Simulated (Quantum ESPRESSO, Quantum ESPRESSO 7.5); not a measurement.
## Tuning the work function of Nb(110)

Which overlayers raise and which lower the work function of Nb(110), and does electronegativity predict it?

Program: Quantum ESPRESSO 7.5. Level of theory: plane-wave DFT, PBEsol, GBRV ultrasoft pseudopotentials (geometry by pw.x at PBE, GBRV ultrasoft). Results are calculated unless marked as measured.

Experimental background.

For Nb (clean (110) face), “Anisotropic work function of elemental crystals” (2019, arxiv:1902.07811) quotes earlier work: work function (clean (110) face) 4.63 eV.

### Step 1. Starting point

The cell holds 5 atoms: 5 Nb. Its edges and angles: a = 2.858 Å, b = 2.858 Å, c = 25.334 Å, α = 90.0°, β = 90.0°, γ = 70.5°. It derives from Nb. Vacuum lies along c.

This is the clean slab. Each overlayer is one atom a surface cell, set on the long-bridge site and held there by symmetry.

### Step 2. Relaxing the ions, clean face, with nosym = False

A first try, with the settings that serve most slabs.

Input file clean.relax.try.in:

```
&control
  prefix = 'clean.relax'
  outdir = './out'
  pseudo_dir = './pseudo'
  nstep = 40
  forc_conv_thr = 0.001
  calculation = 'relax'
/
&system
  ibrav = 0
  nat = 5
  ntyp = 1
  ecutwfc = 40
  ecutrho = 200
  occupations = 'smearing'
  smearing = 'mv'
  degauss = 0.02
/
&electrons
  conv_thr = 1e-07
  mixing_beta = 0.4
  electron_maxstep = 120
  mixing_mode = 'local-TF'
/
&ions
/
ATOMIC_SPECIES
  Nb  92.9064  nb_pbe_v1.uspp.F.UPF
CELL_PARAMETERS angstrom
  2.33345237791561 -1.65000000000000 0.00000000000000
  2.33345237791561 1.65000000000000 0.00000000000000
  0.00000000000000 0.00000000000000 25.33380951166243
ATOMIC_POSITIONS crystal
  Nb  0.000000000000 0.000000000000 0.315783538055 0 0 0
  Nb  0.500000000000 0.500000000000 0.407891769027 0 0 0
  Nb  0.000000000000 0.000000000000 0.500000000000 0 0 0
  Nb  0.500000000000 0.500000000000 0.592108230973
  Nb  0.000000000000 0.000000000000 0.684216461945
K_POINTS automatic
  10 10 1 0 0 0
```

On the command line:

```
> OMP_NUM_THREADS=1 mpirun -n 4 pw.x -nk 4 -in clean.relax.try.in > clean.relax.try.out
```

Log:

```text
Program PWSCF v.7.5 starts
[citation notice left out]

     Parallel version (MPI & OpenMP), running on       4 processor cores
     Number of MPI processes:                 4
     Threads/MPI process:                     1

     MPI processes distributed on     1 nodes
[...]
Current dimensions of program PWSCF are:
     Max number of different atomic species (ntypx) = 10
     Max number of k-points (npk) =  40000
     Max angular momentum in pseudopotentials (lmaxx) =  4
     Message from routine setup:
     using ibrav=0 with symmetry is DISCOURAGED, use correct ibrav instead

     K-points division:     npool     =       4
     Subspace diagonalization in iterative solution of the eigenvalue problem:
     a serial algorithm will be used

     G-vector sticks info
     --------------------
     sticks:   dense  smooth     PW     G-vecs:    dense   smooth      PW
     Sum         437     345    117                62775    45001    8439

     Using Slab Decomposition

     bravais-lattice index     =            0
     lattice parameter (alat)  =       5.4006  a.u.
     unit-cell volume          =    1316.4670 (a.u.)^3
     number of atoms/cell      =            5
     number of atomic types    =            1
     number of electrons       =        65.00
     number of Kohn-Sham states=           40
     kinetic-energy cutoff     =      40.0000  Ry
     charge density cutoff     =     200.0000  Ry
     scf convergence threshold =      1.0E-07
     mixing beta               =       0.4000
     number of iterations used =            8  local-TF  mixing
     energy convergence thresh.=      1.0E-04
     force convergence thresh. =      1.0E-03
     Exchange-correlation= SLA  PW   PBE  PBE
                           (   1   4   3   4   0   0   0)
     nstep                     =           40

[...]
PseudoPot. # 1 for Nb read from file:
     ./pseudo/nb_pbe_v1.uspp.F.UPF
     Pseudo is Ultrasoft + core correction, Zval = 13.0
     Generated by new atomic code, or converted to UPF format
     Using radial grid of  887 points,  6 beta functions with:
                l(1) =   0
                l(2) =   0
                l(3) =   1
                l(4) =   1
                l(5) =   2
                l(6) =   2
     Q(r) pseudized with  6 coefficients,  rinner =    1.000   1.000   1.000
                                                       1.000   1.000

     atomic species   valence    mass     pseudopotential
     Nb               13.00    92.90640     Nb( 1.00)

      8 Sym. Ops., with inversion, found

   Cartesian axes

     site n.     atom                  positions (alat units)
         1        Nb     tau(   1) = (   0.0000000   0.0000000   2.7992740  )
[...]
negative rho (up, down):  2.595E-04 0.000E+00

[...]
total energy              =    -589.48839444 Ry
     estimated scf accuracy    <       1.21453305 Ry

[...]
iteration # 16     ecut=    40.00 Ry     beta= 0.40
[...]
negative rho (up, down):  3.172E-03 0.000E+00

[...]
total energy              =    -589.51039759 Ry
     estimated scf accuracy    <       0.00000168 Ry

     iteration # 17     ecut=    40.00 Ry     beta= 0.40
[...]
negative rho (up, down):  3.169E-03 0.000E+00

[...]
End of self-consistent calculation

          k = 0.0000 0.0000 0.0000 (  5715 PWs)   bands (ev):

   -48.6184 -48.6175 -48.3818 -48.3081 -48.2081 -25.0952 -24.9677 -24.6310
   -24.2656 -24.2581 -24.2345 -24.0527 -23.9845 -23.9845 -23.9043 -23.8752
   -23.7658 -23.7611 -23.7606 -23.7111   0.3349   1.0695   1.9238   2.3087
     2.3447   4.3776   4.6400   5.0963   5.5387   5.6405   5.6826   6.0952
     6.1276   6.2337   6.5891   6.8012   7.3852   7.7291   8.5976   8.6262

[...]
the Fermi energy is     5.9875 ev

!    total energy              =    -589.51039769 Ry
     estimated scf accuracy    <       0.00000006 Ry
     smearing contrib. (-TS)   =       0.00076720 Ry
     internal energy E=F+TS    =    -589.51116489 Ry

     The total energy is F=E-TS. E is the sum of the following terms:
     one-electron contribution =   -4658.84772921 Ry
     hartree contribution      =    2335.39934751 Ry
     xc contribution           =     -91.96548266 Ry
     ewald contribution        =    1825.90269947 Ry

     convergence has been achieved in  17 iterations

     negative rho (up, down):  3.169E-03 0.000E+00

     Forces acting on atoms (cartesian axes, Ry/au):

     atom    1 type  1   force =     0.00000000    0.00000000    0.01370229
     atom    2 type  1   force =     0.00000000    0.00000000   -0.01531820
     atom    3 type  1   force =     0.00000000    0.00000000    0.00000000
     atom    4 type  1   force =     0.00000000    0.00000000    0.01531820
     atom    5 type  1   force =     0.00000000    0.00000000   -0.01370229

     Total force =     0.020552     Total SCF correction =     0.000489

     BFGS Geometry Optimization
     Energy error            =      4.1E-04 Ry
     Gradient error          =      1.5E-02 Ry/Bohr

     number of scf cycles    =   1
     number of bfgs steps    =   0

     energy             new  =    -589.5103976895 Ry

     new trust radius        =       0.0153182009 bohr
     new conv_thr            =       0.0000001000 Ry

ATOMIC_POSITIONS (crystal)
Nb               0.0000000000        0.0000000000        0.3157835381    0   0   0
Nb               0.5000000000        0.5000000000        0.4078917690    0   0   0
Nb               0.0000000000        0.0000000000        0.5000000000    0   0   0
Nb               0.5000000000        0.5000000000        0.5924282003
Nb               0.0000000000        0.0000000000        0.6839302461

 %%%%%%%%%%%%%%%%%%%%%%%%%%%%%%%%%%%%%%%%%%%%%%%%%%%%%%%%%%%%%%%%%%%%%%%%%%%%%%
     Error in routine checkallsym (1):
     some of the original symmetry operations not satisfied
 %%%%%%%%%%%%%%%%%%%%%%%%%%%%%%%%%%%%%%%%%%%%%%%%%%%%%%%%%%%%%%%%%%%%%%%%%%%%%%

     stopping ...
[the rest left out]
```

Elapsed: 40 s, on 4 MPI ranks of Intel Xeon Platinum 8559C (Emerald Rapids), shared host; peak memory 0.59 GiB.

This try failed: “checkallsym (1): some of the original symmetry operations not satisfied”.

The message: “checkallsym (1): some of the original symmetry operations not satisfied”. The slab starts symmetric, and holding atoms on one side alone breaks that symmetry at the first step; without symmetry the check falls away, at the price of more k points.

### Step 3. Relaxation with pw.x, clean face

The run is repeated without symmetry.

The upper layers and the overlayer are relaxed in a plain periodic cell; the small field of the images is left in for this step. Atoms flagged 0 0 0 are held.

clean.relax.in, as its differences from the input of step 2:

```diff
@@ -17,2 +17,3 @@
   degauss = 0.02
+  nosym = .true.
 /
```

On the command line:

```
> OMP_NUM_THREADS=1 mpirun -n 4 pw.x -nk 4 -in clean.relax.in > clean.relax.out
```

Log:

```text
[banner, memory and clock lines left out]
Program PWSCF v.7.5 starts
[citation notice left out]

[...]
bravais-lattice index     =            0
     lattice parameter (alat)  =       5.4006  a.u.
     unit-cell volume          =    1316.4670 (a.u.)^3
     number of atoms/cell      =            5
     number of atomic types    =            1
     number of electrons       =        65.00
     number of Kohn-Sham states=           40
     kinetic-energy cutoff     =      40.0000  Ry
     charge density cutoff     =     200.0000  Ry
     scf convergence threshold =      1.0E-07
     mixing beta               =       0.4000
     number of iterations used =            8  local-TF  mixing
     energy convergence thresh.=      1.0E-04
     force convergence thresh. =      1.0E-03
     Exchange-correlation= SLA  PW   PBE  PBE
                           (   1   4   3   4   0   0   0)
     nstep                     =           40

[...]
PseudoPot. # 1 for Nb read from file:
     ./pseudo/nb_pbe_v1.uspp.F.UPF
     Pseudo is Ultrasoft + core correction, Zval = 13.0
     Generated by new atomic code, or converted to UPF format
     Using radial grid of  887 points,  6 beta functions with:
                l(1) =   0
                l(2) =   0
                l(3) =   1
                l(4) =   1
                l(5) =   2
                l(6) =   2
     Q(r) pseudized with  6 coefficients,  rinner =    1.000   1.000   1.000
                                                       1.000   1.000

     atomic species   valence    mass     pseudopotential
     Nb               13.00    92.90640     Nb( 1.00)

     No symmetry found

[...]
number of k points=    52  Marzari-Vanderbilt smearing, width (Ry)=  0.0200
[...]
Dense  grid:    62775 G-vectors     FFT dimensions: (  25,  25, 216)

     Smooth grid:    45001 G-vectors     FFT dimensions: (  24,  24, 200)

     Check: negative core charge=   -0.000001

     Initial potential from superposition of free atoms

     starting charge      64.9863, renormalised to      65.0000

     negative rho (up, down):  3.117E-03 0.000E+00
     Starting wfcs are   65 randomized atomic wfcs

     per-process dynamical memory:    84.2 Mb

     Self-consistent Calculation

     iteration #  1     ecut=    40.00 Ry     beta= 0.40
     Davidson diagonalization with overlap
     ethr =  1.00E-02,  avg # of iterations =  2.0

     negative rho (up, down):  1.045E-03 0.000E+00

     total energy              =    -589.56041656 Ry
     estimated scf accuracy    <       6.04298343 Ry

     iteration #  2     ecut=    40.00 Ry     beta= 0.40
[...]
negative rho (up, down):  2.635E-04 0.000E+00

[...]
total energy              =    -589.48822305 Ry
     estimated scf accuracy    <       1.21647575 Ry

     iteration #  3     ecut=    40.00 Ry     beta= 0.40
[...]
negative rho (up, down):  9.312E-05 0.000E+00

[...]
total energy              =    -589.48982667 Ry
     estimated scf accuracy    <       0.17384568 Ry

     iteration #  4     ecut=    40.00 Ry     beta= 0.40
[...]
negative rho (up, down):  7.739E-05 0.000E+00

[...]
total energy              =    -589.51951786 Ry
     estimated scf accuracy    <       0.96877502 Ry

     iteration #  5     ecut=    40.00 Ry     beta= 0.40
[...]
negative rho (up, down):  4.898E-05 0.000E+00

[...]
total energy              =    -589.50720657 Ry
     estimated scf accuracy    <       0.54904074 Ry

     iteration #  6     ecut=    40.00 Ry     beta= 0.40
[...]
negative rho (up, down):  4.094E-05 0.000E+00

[...]
total energy              =    -589.51285280 Ry
     estimated scf accuracy    <       0.05430768 Ry

[...]
iteration # 14     ecut=    40.00 Ry     beta= 0.40
[...]
negative rho (up, down):  3.151E-03 0.000E+00

[...]
total energy              =    -589.51039267 Ry
     estimated scf accuracy    <       0.00005720 Ry

     iteration # 15     ecut=    40.00 Ry     beta= 0.40
[...]
negative rho (up, down):  3.176E-03 0.000E+00

[...]
total energy              =    -589.51039707 Ry
     estimated scf accuracy    <       0.00000192 Ry

     iteration # 16     ecut=    40.00 Ry     beta= 0.40
[...]
negative rho (up, down):  3.173E-03 0.000E+00

[...]
total energy              =    -589.51039760 Ry
     estimated scf accuracy    <       0.00000152 Ry

     iteration # 17     ecut=    40.00 Ry     beta= 0.40
[...]
negative rho (up, down):  3.169E-03 0.000E+00

[...]
End of self-consistent calculation

          k = 0.0000 0.0000 0.0000 (  5715 PWs)   bands (ev):

   -48.6182 -48.6173 -48.3817 -48.3080 -48.2080 -25.0951 -24.9675 -24.6308
   -24.2655 -24.2580 -24.2344 -24.0526 -23.9843 -23.9843 -23.9043 -23.8751
   -23.7657 -23.7611 -23.7606 -23.7110   0.3350   1.0696   1.9239   2.3088
     2.3448   4.3777   4.6401   5.0964   5.5388   5.6406   5.6827   6.0953
     6.1277   6.2338   6.5894   6.8013   7.3853   7.7292   8.5977   8.6263

          k = 0.0612 0.0866 0.0000 (  5672 PWs)   bands (ev):

   -48.6053 -48.6046 -48.3668 -48.2974 -48.2007 -25.0615 -24.9517 -24.6447
   -24.3568 -24.3029 -24.2364 -24.0749 -24.0370 -24.0285 -23.9836 -23.8478
   -23.8438 -23.8017 -23.7920 -23.7438   0.6319   1.3493   2.2075   2.5971
     2.6425   4.4477   4.6911   5.1308   5.4204   5.5545   5.7027   5.8225
     6.0202   6.3867   6.4205   6.6902   7.1350   7.6144   8.4324   8.4473

[...]
the Fermi energy is     5.9876 ev

!    total energy              =    -589.51039769 Ry
     estimated scf accuracy    <       0.00000005 Ry
     smearing contrib. (-TS)   =       0.00076740 Ry
     internal energy E=F+TS    =    -589.51116510 Ry

     The total energy is F=E-TS. E is the sum of the following terms:
     one-electron contribution =   -4658.84856888 Ry
     hartree contribution      =    2335.40017377 Ry
     xc contribution           =     -91.96546946 Ry
     ewald contribution        =    1825.90269947 Ry

     convergence has been achieved in  17 iterations

     negative rho (up, down):  3.169E-03 0.000E+00

     Forces acting on atoms (cartesian axes, Ry/au):

     atom    1 type  1   force =    -0.00000015    0.00000010    0.01370721
     atom    2 type  1   force =     0.00000042   -0.00000044   -0.01531970
     atom    3 type  1   force =     0.00000002   -0.00000095   -0.00000122
     atom    4 type  1   force =    -0.00000066    0.00000032    0.01532063
     atom    5 type  1   force =     0.00000036    0.00000097   -0.01370691

     Total force =     0.020557     Total SCF correction =     0.000480

     BFGS Geometry Optimization
     Energy error            =      4.1E-04 Ry
     Gradient error          =      1.5E-02 Ry/Bohr

     number of scf cycles    =   1
     number of bfgs steps    =   0

     energy             new  =    -589.5103976943 Ry

     new trust radius        =       0.0153206301 bohr
     new conv_thr            =       0.0000001000 Ry

ATOMIC_POSITIONS (crystal)
Nb               0.0000000000        0.0000000000        0.3157835381    0   0   0
Nb               0.5000000000        0.5000000000        0.4078917690    0   0   0
Nb               0.0000000000        0.0000000000        0.5000000000    0   0   0
Nb               0.4999998743        0.4999999767        0.5924282511
Nb              -0.0000001144        0.0000001955        0.6839301495

[...]
NEW-OLD atomic charge density approx. for the potential

     Check: negative core charge=   -0.000001

     negative rho (up, down):  3.172E-03 0.000E+00

     per-process dynamical memory:    89.5 Mb

[...]
!    total energy              =    -589.51078744 Ry
[...]
Total force =     0.017577     Total SCF correction =     0.000758
[...]
number of bfgs steps    =   1
[...]
energy             new  =    -589.5107874413 Ry
[...]
WARNING: bfgs curvature condition failed, Theta= 0.936
     new trust radius        =       0.0168526931 bohr
[...]
!    total energy              =    -589.51115275 Ry
[...]
Total force =     0.014130     Total SCF correction =     0.000126
[...]
number of bfgs steps    =   2
[...]
energy             new  =    -589.5111527471 Ry
[...]
new trust radius        =       0.0252790396 bohr
[...]
!    total energy              =    -589.51183677 Ry
[...]
Total force =     0.002156     Total SCF correction =     0.000053
[...]
number of bfgs steps    =   7
[...]
energy             new  =    -589.5118367730 Ry
[...]
new trust radius        =       0.0095898704 bohr
[...]
iteration #  9     ecut=    40.00 Ry     beta= 0.40
[...]
negative rho (up, down):  3.149E-03 0.000E+00

[...]
End of self-consistent calculation

          k = 0.0000 0.0000 0.0000 (  5715 PWs)   bands (ev):

   -48.6051 -48.5716 -48.3657 -48.2710 -48.2001 -25.0983 -24.9744 -24.6021
   -24.2507 -24.2410 -24.1684 -24.0290 -23.9711 -23.9423 -23.8621 -23.8591
   -23.7532 -23.7460 -23.7265 -23.7132   0.3474   1.0740   1.9354   2.2905
     2.3461   4.3567   4.5918   5.1145   5.5331   5.6847   5.7132   6.1386
     6.1485   6.2141   6.5677   6.9604   7.2729   7.8125   8.6132   8.6434

          k = 0.0612 0.0866 0.0000 (  5672 PWs)   bands (ev):

   -48.5923 -48.5576 -48.3512 -48.2609 -48.1929 -25.0654 -24.9578 -24.6194
   -24.3386 -24.2863 -24.1856 -24.0407 -24.0170 -23.9938 -23.9381 -23.8341
   -23.8265 -23.7845 -23.7678 -23.7396   0.6444   1.3557   2.2189   2.5813
     2.6404   4.4260   4.6420   5.1449   5.3821   5.5537   5.7379   5.8950
     6.0228   6.4048   6.5415   6.6898   7.2121   7.5224   8.4194   8.4676

[...]
6.5207   6.9215   7.4160   8.6035   8.7601
```

The job ended after 6.5 min (4 MPI ranks; peak memory 0.69 GiB).

The steps of the relaxation:

```
step  energy less that of the first step (eV)  largest force (eV/Å)
   1                                   0.0000                0.3939
   2                                  -0.0053                0.3289
   3                                  -0.0103                0.2592
   4                                  -0.0158                0.1797
   5                                  -0.0192                0.0484
   6                                  -0.0193                0.0446
   7                                  -0.0194                0.0485
   8                                  -0.0196                0.0497
   9                                  -0.0199                0.0464
  10                                  -0.0202                0.0351
  11                                  -0.0204                0.0095
```

The atoms that moved most (Å):

```
atom     dx     dy      dz  length
 Nb5  0.000  0.000  -0.080   0.080
 Nb4  0.000  0.000   0.028   0.028
```

Final coordinates:

```cif
data_structure
_symmetry_space_group_name_H-M 'P 1'
_symmetry_Int_Tables_number 1
_cell_length_a 2.8579
_cell_length_b 2.8579
_cell_length_c 25.3338
_cell_angle_alpha 90.000
_cell_angle_beta 90.000
_cell_angle_gamma 70.529
_cell_volume 195.08
loop_
_atom_site_label
_atom_site_type_symbol
_atom_site_fract_x
_atom_site_fract_y
_atom_site_fract_z
_atom_site_occupancy
Nb1 Nb 0.00000 0.00000 0.31578 1
Nb2 Nb 0.50000 0.50000 0.40789 1
Nb3 Nb 0.00000 0.00000 0.50000 1
Nb4 Nb 0.50000 0.50000 0.59321 1
Nb5 Nb 0.00000 0.00000 0.68105 1
```

The relaxation lowers the energy by 4 meV an atom. On the free atoms the largest force ends at 0.009 eV/Å.

Numbers from this step:

```
free energy  : -8020.7180 eV
Fermi energy : 6.002 eV
```

(Part 1 of 8 ends here.)

[Logs are printed without paths, hosts, clocks, repeated set-up lines and the standing remarks that a program may print on its own settings, such as how far it seeks lower states.]

[Hosts, paths, dates, database ids (printed as entryN), source tags and the programs' standing remarks are cut or masked in the printed files.]

[Maps of the electrostatic potential energy from the unnamed code leave out the sawtooth potential of an applied field or a dipole correction, so their vacuum need not be flat; planar profiles and work functions include it.]
